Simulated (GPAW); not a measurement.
Computed results, one entry a study.

```xyz
8
Lattice="-3.329 3.329 3.959 3.329 -3.330 3.959 3.329 3.330 -3.959" Properties=species:S:1:pos:R:3 pbc="T T T" subject="A GW chain in GPAW: SrLi2SnS4 (I-42m)" method="DFT, PBE, plane waves, PAW (and 1 further level or step)" program="GPAW 26.7.0" settings_of_one_run="cutoff 600 eV, GPAW PAW setups 1.2.1 data release, 2×2×2 k-mesh, nbands 408" cost="3 runs, 4.6 min in all on 4 MPI ranks of Arm Neoverse V2, shared host (the runs of this entry)" notes="The cell and positions come from the Crystallography Open Database and are kept as given unless a step says otherwise. Limits: no spin-orbit coupling. Only 2 of the mesh’s irreducible points were corrected, so a valley elsewhere could overtake. Bands and cutoff are finite, so the gap is not at the basis limit. The miss can reach some tenths of an eV and take either sign; the mesh is an error of its own. The 2×2×2 mesh is coarse for this cell, which bears on the long-range parts of exchange and screening." pbe_gap="2.68 eV, direct" g0w0_gap_on_the_mesh="4.12 eV" gw_settings="2×2×2 mesh, 185 bands, screening to 60 eV, Godby-Needs plasmon pole" known_limits="not at the basis limit; no spin-orbit coupling; coarse k mesh"
Li    3.329    0.000    1.980
Li    0.000    3.329    1.979
Sr    0.000    0.000    3.959
Sn    0.000    0.000    0.000
S     1.376    1.376   -1.357
S    -1.954    1.954    5.316
S     1.954    1.954    2.602
S     1.954   -1.954    5.316
```

[Paths, hosts, dates, memory and timing lines, banners, echoed tables and standing remarks are left out of the program output.]

[Logs are printed without paths, hosts, clocks, repeated set-up lines and the standing remarks that a program may print on its own settings, such as how far it seeks lower states.]

[Runs of the session that timed out or met a known fault of the program may be left out.]

[Hosts, paths, dates, database ids (printed as entryN), source tags and the programs' standing remarks are cut or masked in the printed files.]
